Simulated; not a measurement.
# InBiTe3 (model structure): convergence and level of theory in optics

How far do the settings move the optical read-outs of InBiTe3 (model structure)? The structure is a model built here, which may or may not match a known phase.

Calculated with an electronic-structure code; DFT, PBE, plane-wave PAW, default files, scalar-relativistic, independent-particle optical response without local fields.

Most raw output is cut from this account.

## 1. The starting structure

The cell holds 5 atoms: 1 Bi, 3 Te and 1 In. Cell: a = 4.429 Å, b = 4.429 Å, c = 38.215 Å, α = 90.0°, β = 90.0°, γ = 60.0°. All Se replaced by Te in a single layer of InBiSe3. Vacuum lies along c. The height across the vacuum is the one that the program set for its solve, not the one typed.

## 2. Relaxation

Spectra hang on bond lengths, so the cell is first brought to its minimum.

This step: DFT, PBE, plane-wave PAW, default files, scalar-relativistic, relaxation.

File input.yaml:

```yaml
crystal:
  lattice:
    - [4.42866597, 0.0, 0.0]
    - [2.21433299, 3.83533724, 0.0]
    - [0.0, 0.0, 22.70622217]
  atoms:
    - { symbol: Bi, position: [0.33333333, 0.33333333, 0.41654054] }
    - { symbol: Te, position: [0.0, 0.0, 0.51099628] }
    - { symbol: Te, position: [0.66666667, 0.66666667, 0.34128488] }
    - { symbol: Te, position: [0.33333333, 0.33333333, 0.65871512] }
    - { symbol: In, position: [0.66666667, 0.66666667, 0.59700665] }
  periodic: [true, true, false]
kpoints:
  mp_grid: { grid: [7, 7, 1] }
scf:
  occupations: { method: fermi_dirac, width: 0.05 }
hamiltonian:
  xc: pbe
  pseudopotentials: { kind: paw }
output:
  forces: true
  stress: true
relax:
  f_tol: 0.02
  max_steps: 50
  cell: {}
```

Run with:

```bash
> dft run input.yaml --threads 4 --pin off --max-ram 8192MiB --backend cpu --events-out ev --progress --plain --runs-dir out
```

The job ended after 27 s (4 threads of AMD EPYC 7R43, shared host; peak memory 1.1 GiB; 1.7 min of CPU time).

With the open boundary the program solves in a cell lengthened to 38.2 Å along the normal; volumes below are of that cell.

Step by step:

```tsv
step	energy less that of the first step (eV)	largest force component (eV/Å)	volume (Å³)
1	0.0000	0.2216	649.10
2	-0.0157	0.2518	635.34
3	-0.0259	0.0348	635.09
4	-0.0268	0.0062	632.58
5	-0.0270	0.0029	631.19
6*	-0.0261	0.0029	631.19
```

Relaxation steps marked * repeat the geometry before them on a plane-wave basis chosen anew for their cell, so energy and pressure can jump there.

Forces are held to the 6 operations that the run works with; a distortion that breaks them can't arise in this run.

```tsv
cell as run	before	after	change
a (Å)	4.429	4.367	-1.4 %
b (Å)	4.429	4.367	-1.4 %
```

The atoms that moved most (Å, along periodic axes as changes of fractional coordinates times the final cell, across vacuum about the mean position):

```tsv
atom	dx	dy	dz	length
Te4	0.000	0.000	0.044	0.044
Te2	0.000	0.000	-0.031	0.031
Bi1	0.000	0.000	0.022	0.022
In5	0.000	0.000	-0.018	0.018
Te3	0.000	0.000	-0.017	0.017
```

The relaxed structure:

```xyz
5
Lattice="4.3671 0.0000 0.0000 2.1836 3.7821 0.0000 0.0000 0.0000 38.2153" Properties=species:S:1:pos:R:3
Bi    2.1836    1.2607    9.4802
Te    0.0000    0.0000   11.5715
Te    4.3671    2.5214    7.7323
Te    2.1836    1.2607   15.0013
In    4.3671    2.5214   13.5375
```

The relaxation ends with a largest force component of 0.0029 eV/Å.

## 3. Spectrum

The spectrum is a sum over vertical transitions between filled and empty bands at the fixed density, so many empty bands are needed.

This step: DFT, PBE, plane-wave PAW, default files, scalar-relativistic, independent-particle optical response without local fields.

File input.yaml:

```yaml
crystal:
  lattice:
    - [4.3671404055, -2.8e-09, 0.0]
    - [2.1835702052, 3.7820545316, 0.0]
    - [0.0, 0.0, 38.2152831058]
  atoms:
    - { symbol: Bi, position: [0.3333333333, 0.3333333333, 0.2480727594] }
    - { symbol: Te, position: [0.0, 0.0, 0.3027984767] }
    - { symbol: Te, position: [0.6666666667, 0.6666666667, 0.2023360252] }
    - { symbol: Te, position: [0.3333333333, 0.3333333333, 0.392547604] }
    - { symbol: In, position: [0.6666666667, 0.6666666667, 0.3542430479] }
  periodic: [true, true, false]
kpoints:
  mp_grid: { grid: [7, 7, 1] }
scf:
  occupations: { method: fixed }
hamiltonian:
  xc: pbe
  pseudopotentials: { kind: paw }
output:
  optics:
    e_range: [0, 15]
    de: 0.05
    sigma: 0.1
    nscf_kmesh: { grid: [12, 12, 1] }
    bands: { spectra_wanted_up_to: 15 }
```

It took 3.4 min on 4 threads; peak memory 2.8 GiB.

Read-outs, printed or worked out from the files:

* static polarisability along x: 17.59 Å
* onset (0.5 % absorbance, or the direct gap if higher): 0.9559 eV
* strongest absorbance peak: 2.406 eV
* peak absorbance: 31.73 %
* least direct gap on the mesh: 0.9559 eV
* bands summed: 154
* spectra valid up to: 22.13 eV
* program's estimate of the k-sum error in Im epsilon: 0.14 %
* electrons in the f-sum: 42.55

The absorbance of the free sheet, E ∥ x or y has structure finer than the step of the table below, so its rows give means over 0.5 eV, whole bins alone (the curve runs from 0 to 15 eV). Peaks (eV: height): 1.50: 23.6, 2.40: 31.7, 6.60: 18.7.

The absorbance of the free sheet, E ∥ x or y by photon energy; means over each step:

```tsv
photon energy (eV)	absorbance of the free sheet, E ∥ x or y (%)
0.5	1.8e-4
1.0	1.27
1.5	17.4
2.0	20.2
2.5	29.4
3.0	25.2
3.5	18.7
4.0	10.4
4.5	9.23
5.0	9.77
5.5	9.27
6.0	12.5
6.5	16.3
7.0	14.7
7.5	11.5
8.0	10.6
8.5	8.18
9.0	6.89
9.5	6.85
10.0	6.11
10.5	5.58
11.0	5.78
11.5	4.54
12.0	4.30
12.5	4.12
13.0	3.79
13.5	4.19
14.0	4.05
14.5	3.49
```

## 4. Functional LDA

Another local or semilocal functional on the same cell shows how much of the result is the choice of functional.

This step: DFT, LDA, plane-wave PAW, default files, scalar-relativistic, independent-particle optical response without local fields.

Edit input.yaml of step 3 so:

```diff
@@ -17,3 +17,3 @@
 hamiltonian:
-  xc: pbe
+  xc: lda
   pseudopotentials: { kind: paw }
```

It took 3.3 min on 4 threads; peak memory 2.8 GiB.

This step gave:

* static polarisability along x: 19.17 Å
* onset (0.5 % absorbance, or the direct gap if higher): 0.8562 eV
* strongest absorbance peak: 2.312 eV
* peak absorbance: 32.46 %
* least direct gap on the mesh: 0.8562 eV
* bands summed: 152
* spectra valid up to: 21.98 eV
* program's estimate of the k-sum error in Im epsilon: 0.05 %
* electrons in the f-sum: 42.52

The absorbance of the free sheet has structure finer than the step of the table below, so its rows give means over 0.5 eV, whole bins alone (the curve runs from 0 to 15 eV). Peaks (eV: height): base run 1.50: 23.6, 2.40: 31.7, 6.60: 18.7; functional LDA 1.40: 24.4, 2.30: 32.4, 6.60: 19.0.

The runs together. Absorbance of the free sheet against photon energy; means over each step:

```tsv
photon energy (eV)	base run (%)	functional LDA (%)
0.5	1.8e-4	0.00924
1.0	1.27	2.60
1.5	17.4	18.9
2.0	20.2	22.5
2.5	29.4	28.8
3.0	25.2	24.0
3.5	18.7	18.3
4.0	10.4	8.95
4.5	9.23	9.37
5.0	9.77	9.17
5.5	9.27	9.35
6.0	12.5	12.0
6.5	16.3	16.3
7.0	14.7	14.2
7.5	11.5	11.4
8.0	10.6	10.4
8.5	8.18	8.11
9.0	6.89	6.82
9.5	6.85	6.68
10.0	6.11	6.06
10.5	5.58	5.45
11.0	5.78	5.72
11.5	4.54	4.54
12.0	4.30	4.22
12.5	4.12	4.16
13.0	3.79	3.78
13.5	4.19	4.23
14.0	4.05	4.08
14.5	3.49	3.58
```

The static polarisability goes from 17.6 to 19.2 Å, the least direct gap goes from 0.956 to 0.856 eV, the onset goes from 0.956 to 0.856 eV and the strongest peak goes from 2.41 to 2.31 eV, at about the same cost.

## 5. Sum at the mesh points, 10×10×1

How good is the plain sum over mesh points?

This step: DFT, PBE, plane-wave PAW, default files, scalar-relativistic, independent-particle optical response without local fields.

Edit input.yaml of step 4 so:

```diff
@@ -17,3 +17,3 @@
 hamiltonian:
-  xc: lda
+  xc: pbe
   pseudopotentials: { kind: paw }
@@ -24,3 +24,4 @@
     sigma: 0.1
-    nscf_kmesh: { grid: [12, 12, 1] }
+    nscf_kmesh: { grid: [10, 10, 1] }
+    kdotp_interpolation: "off"
     bands: { spectra_wanted_up_to: 15 }
```

The job ended after 87 s (4 threads; peak memory 2.6 GiB).

This step gave:

```
static polarisability along x : 18.10 Å
least direct gap on the mesh  : 0.9559 eV
bands summed                  : 154
spectra valid up to           : 22.15 eV
electrons in the f-sum        : 42.66
```

The sum runs over mesh points 0.17 Å⁻¹ apart with no interpolation, so peaks are partly noise of the mesh and static values carry its error.

The absorbance of the free sheet has structure finer than the step of the table below, so its rows give means over 0.5 eV, whole bins alone (the curve runs from 0 to 15 eV). Peaks (eV: height): base run 1.50: 23.6, 2.40: 31.7, 6.60: 18.7; sum at the mesh points, 10×10×1 1.40: 25.4, 2.15: 28.7, 2.40: 32.3, 3.55: 22.8, 4.55: 13.6, 5.90: 13.8, 6.65: 18.2.

The runs together. Table of absorbance of the free sheet by photon energy; means over each step:

```tsv
photon energy (eV)	base run (%)	sum at the mesh points, 10×10×1 (%)
0.5	1.8e-4	9.4e-4
1.0	1.27	1.58
1.5	17.4	17.1
2.0	20.2	22.7
2.5	29.4	27.7
3.0	25.2	25.2
3.5	18.7	19.1
4.0	10.4	10.3
4.5	9.23	9.36
5.0	9.77	9.43
5.5	9.27	10.1
6.0	12.5	11.0
6.5	16.3	17.2
7.0	14.7	15.1
7.5	11.5	11.2
8.0	10.6	10.8
8.5	8.18	7.71
9.0	6.89	7.22
9.5	6.85	6.48
10.0	6.11	6.28
10.5	5.58	5.66
11.0	5.78	5.68
11.5	4.54	4.50
12.0	4.30	4.48
12.5	4.12	3.98
13.0	3.79	3.81
13.5	4.19	4.27
14.0	4.05	3.99
14.5	3.49	3.46
```

The static polarisability goes from 17.6 to 18.1 Å and the least direct gap stays at 0.956 eV, in 43 % of the base run's time.

## 6. A changed input

In this try the input is made faulty on purpose, to show what that does.

Edit input.yaml of step 5 so:

```diff
@@ -16,2 +16,4 @@
   occupations: { method: fixed }
+  n_extra_bands: 1
+  max_iter: 60
 hamiltonian:
@@ -24,4 +26,3 @@
     sigma: 0.1
-    nscf_kmesh: { grid: [10, 10, 1] }
-    kdotp_interpolation: "off"
-    bands: { spectra_wanted_up_to: 15 }
+    nscf_kmesh: { grid: [12, 12, 1] }
+    bands: scf
```

The job ended after 98 s (4 threads; peak memory 1.4 GiB; 6 min of CPU time).

The run finished. A setting was moved off its sound value on purpose, so it serves as a test and not as the result.

The fault put into the input: too few empty bands for the window (output.optics.bands = "scf" and scf.n_extra_bands = 1).

The base run's input doesn't have this fault.

## 7. Biaxial strain, x -4.0 %, y -4.0 %

Deforming the cell changes overlaps and with them gaps and oscillator strengths.

Edit input.yaml of step 6 so:

```diff
@@ -2,4 +2,4 @@
   lattice:
-    - [4.3671404055, -2.8e-09, 0.0]
-    - [2.1835702052, 3.7820545316, 0.0]
+    - [4.1924547893, -2.7e-09, 0.0]
+    - [2.096227397, 3.6307723504, 0.0]
     - [0.0, 0.0, 38.2152831058]
@@ -16,4 +16,2 @@
   occupations: { method: fixed }
-  n_extra_bands: 1
-  max_iter: 60
 hamiltonian:
@@ -27,2 +25,2 @@
     nscf_kmesh: { grid: [12, 12, 1] }
-    bands: scf
+    bands: { spectra_wanted_up_to: 15 }
```

Elapsed: 2.8 min, on 4 threads; peak memory 2.6 GiB; 11 min of CPU time.

Read-outs, printed or worked out from the files:

- static polarisability along x: 17.72 Å
- onset (0.5 % absorbance, or the direct gap if higher): 0.9975 eV
- strongest absorbance peak: 2.610 eV
- peak absorbance: 31.48 %
- least direct gap on the mesh: 0.9975 eV
- bands summed: 148
- program's estimate of the k-sum error in Im epsilon: 0.06 %
- electrons in the f-sum: 43.11

The atoms keep their fractional positions in the strained cell; they aren't relaxed.

The absorbance of the free sheet has structure finer than the step of the table below, so its rows give means over 0.5 eV, whole bins alone (the curve runs from 0 to 15 eV). Peaks (eV: height): base run 1.50: 23.6, 2.40: 31.7, 6.60: 18.7; biaxial strain, x -4.0 %, y -4.0 % 1.60: 25.6, 2.60: 31.5, 6.50: 20.7.

The runs together. Table of absorbance of the free sheet by photon energy; means over each step:

```tsv
photon energy (eV)	base run (%)	biaxial strain, x -4.0 %, y -4.0 % (%)
0.5	1.8e-4	0
1.0	1.27	0.974
1.5	17.4	17.1
2.0	20.2	19.5
2.5	29.4	28.6
3.0	25.2	26.2
3.5	18.7	21.0
4.0	10.4	16.4
4.5	9.23	11.7
5.0	9.77	11.7
5.5	9.27	11.1
6.0	12.5	14.3
6.5	16.3	17.9
7.0	14.7	16.0
7.5	11.5	12.4
8.0	10.6	11.4
8.5	8.18	8.92
9.0	6.89	7.21
9.5	6.85	6.91
10.0	6.11	6.62
10.5	5.58	5.85
11.0	5.78	5.45
11.5	4.54	5.18
12.0	4.30	4.47
12.5	4.12	4.07
13.0	3.79	3.69
13.5	4.19	3.85
14.0	4.05	3.54
14.5	3.49	3.50
```

The static polarisability goes from 17.6 to 17.7 Å, the least direct gap goes from 0.956 to 0.998 eV, the onset goes from 0.956 to 0.998 eV and the strongest peak goes from 2.41 to 2.61 eV, at about the same cost.

## 8. Functional PBEsol

The geometry of step 3 again, with the functional changed.

This step: DFT, PBEsol, plane-wave PAW, default files, scalar-relativistic, independent-particle optical response without local fields.

Edit input.yaml of step 7 so:

```diff
@@ -2,4 +2,4 @@
   lattice:
-    - [4.1924547893, -2.7e-09, 0.0]
-    - [2.096227397, 3.6307723504, 0.0]
+    - [4.3671404055, -2.8e-09, 0.0]
+    - [2.1835702052, 3.7820545316, 0.0]
     - [0.0, 0.0, 38.2152831058]
@@ -17,3 +17,3 @@
 hamiltonian:
-  xc: pbe
+  xc: pbesol
   pseudopotentials: { kind: paw }
```

Total energies of two functionals don't compare.

The job ended after 3.1 min (4 threads; peak memory 2.8 GiB; 12 min of CPU time).

This step gave:

| Item | Value |
| --- | --- |
| static polarisability along x | 18.29 Å |
| onset (0.5 % absorbance, or the direct gap if higher) | 0.9136 eV |
| strongest absorbance peak | 2.369 eV |
| peak absorbance | 32.42 % |
| least direct gap on the mesh | 0.9136 eV |
| bands summed | 153 |
| spectra valid up to | 22.04 eV |
| program's estimate of the k-sum error in Im epsilon | 0.05 % |
| electrons in the f-sum | 42.42 |

The absorbance of the free sheet has structure finer than the step of the table below, so its rows give means over 0.5 eV, whole bins alone (the curve runs from 0 to 15 eV). Peaks (eV: height): base run 1.50: 23.6, 2.40: 31.7, 6.60: 18.7; functional PBEsol 1.45: 24.3, 2.35: 32.3, 6.55: 19.0.

The runs together. Table of absorbance of the free sheet by photon energy; means over each step:

```tsv
photon energy (eV)	base run (%)	functional PBEsol (%)
0.5	1.8e-4	0.00119
1.0	1.27	1.67
1.5	17.4	18.3
2.0	20.2	21.0
2.5	29.4	29.4
3.0	25.2	24.8
3.5	18.7	18.7
4.0	10.4	9.93
4.5	9.23	9.60
5.0	9.77	9.73
5.5	9.27	9.27
6.0	12.5	12.6
6.5	16.3	16.8
7.0	14.7	14.3
7.5	11.5	11.3
8.0	10.6	10.3
8.5	8.18	7.92
9.0	6.89	6.77
9.5	6.85	6.61
10.0	6.11	6.04
10.5	5.58	5.42
11.0	5.78	5.68
11.5	4.54	4.47
12.0	4.30	4.22
12.5	4.12	4.06
13.0	3.79	3.75
13.5	4.19	4.15
14.0	4.05	3.98
14.5	3.49	3.46
```

The static polarisability goes from 17.6 to 18.3 Å, the least direct gap goes from 0.956 to 0.914 eV, the onset goes from 0.956 to 0.914 eV and the strongest peak goes from 2.41 to 2.37 eV, at about the same cost.

## 9. Cost and result

Missteps, static runs and runs along another axis are left out of this table.

Times are for 4 threads of AMD EPYC 7R43, shared host. Results by setting:

```tsv
no.	run	static polarisability along x (Å)	least direct gap on the mesh (eV)	time	memory (GiB)
1	spectrum	17.59	0.9559	3.4 min	2.8
2	functional LDA	19.17	0.8562	3.3 min	2.8
3	sum at the mesh points, 10×10×1 (k not converged)	18.10	0.9559	87 s	2.6
4	biaxial strain, x -4.0 %, y -4.0 %	17.72	0.9975	2.8 min	2.6
5	functional PBEsol	18.29	0.9136	3.1 min	2.8
```

## 10. Outcome

```yaml
static_polarisability_along_x: 17.6 Å
onset_0p5_absorbance_or_the_direct_gap_if_higher: 0.956 eV
strongest_absorbance_peak: 2.41 eV
peak_absorbance: 31.7 %
```

The static polarisability, missteps apart, moves most in “functional LDA” (+9 %), “functional PBEsol” (+4 %) and “sum at the mesh points, 10×10×1” (+3 %). It changes by under 1 % in “biaxial strain, x -4.0 %, y -4.0 %”. Lines 0.1 eV wide carry a tail of absorption under the direct gap, past the threshold already at 0.91 eV. Across the runs of step 9 the static polarisability along x runs from 17.6 Å (spectrum) to 19.2 Å (functional LDA), while the wall time spans a factor of 2.3. Excitons and phonon-assisted transitions are missing, and so are local fields; PBE gaps are as a rule too small, which pulls the onset down and the polarisability up, while the missing spin-orbit coupling works the other way with such heavy atoms. In the base run ε includes the program's bounded estimate of what the bands above those summed add. Spin-orbit coupling is left out although heavy atoms are present. In the base run the cell is 38.2 Å high, and the in-plane polarisability is (ε − 1) times that height over 4π; a run in another cell uses its own height.

[Logs are printed without paths, hosts, clocks, repeated set-up lines and the standing remarks that a program may print on its own settings, such as how far it seeks lower states.]

[Hosts, paths, dates, database ids (printed as entryN), source tags and the programs' standing remarks are cut or masked in the printed files.]
